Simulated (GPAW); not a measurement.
Mg2Ge (Fm-3m), treated twice.

The database entry behind the starting cell differs from later determinations by our own check (0.1 to 0.3 % short, probably kX units), so it need not match the best structure at ambient conditions.

The structure is cubic, space group Fm-3m (No. 225). Conventional cell: a = 6.378 Å, b = 6.378 Å, c = 6.378 Å, α = 90.00°, β = 90.00°, γ = 90.00°. Mg has 4 Ge at 2.76 Å nearest. Ge has 8 Mg at 2.76 Å nearest. Farther neighbours are not listed.

```xyz
3
Lattice="0.0000 3.1890 3.1890 3.1890 0.0000 3.1890 3.1890 3.1890 0.0000" Properties=species:S:1:pos:R:3 pbc="T T T"
Mg    1.5945    1.5945    1.5945
Mg    4.7835    4.7835    4.7835
Ge    0.0000    0.0000    0.0000
```

The cell and positions come from the Crystallography Open Database and are kept as given unless a step says otherwise.

The first (GPAW, G0W0 on LDA, PAW, 4×4×4 mesh, 270 bands, screening to 150 eV, Godby-Needs plasmon pole) moved the gap on the mesh from 0.11 eV to 0.42 eV.

**Question.** What gap does the second give (GPAW, G0W0 with rALDA vertex on LDA, PAW, 4×4×4 mesh, 125 bands, screening to 90 eV, Godby-Needs plasmon pole)?

0.44 eV, that is +0.02 eV from the first. 

These stock PAW sets were not made for GW; the filled d or f shell of Ge lies in the frozen core, which bears on start and correction.

In the G0W0 with rALDA vertex run levels were corrected at 2 k points alone, so a gap called «on the mesh» is the least over those, and an edge elsewhere would be missed.

Measured cost of this study's runs, whether or not they are used above (GPAW, LDA, Mg2Ge, 3 atoms, k-mesh 4×4×4, cutoff 450 eV), all on 4 MPI ranks of Intel Xeon Platinum 8259CL at 2.50GHz (Skylake/Cascade Lake), shared host:

| run | bands | screening cutoff | frequencies | wall time |
| --- | --- | --- | --- | --- |
| states at fixed density | 280 | – | – | 11 s |
| GW | 270 | 150 eV | plasmon pole | 18 min |
| GW | 125 | 90 eV | plasmon pole | 2.9 min |

Each time is that of one step. Some steps read the files of earlier runs, which need not all be listed here.

[Paths, hosts, dates, memory and timing lines, banners, echoed tables and standing remarks are left out of the program output.]

[Logs are printed without paths, hosts, clocks, repeated set-up lines and the standing remarks that a program may print on its own settings, such as how far it seeks lower states.]

[Runs of the session that timed out or met a known fault of the program may be left out.]

[Hosts, paths, dates, database ids (printed as entryN), source tags and the programs' standing remarks are cut or masked in the printed files.]
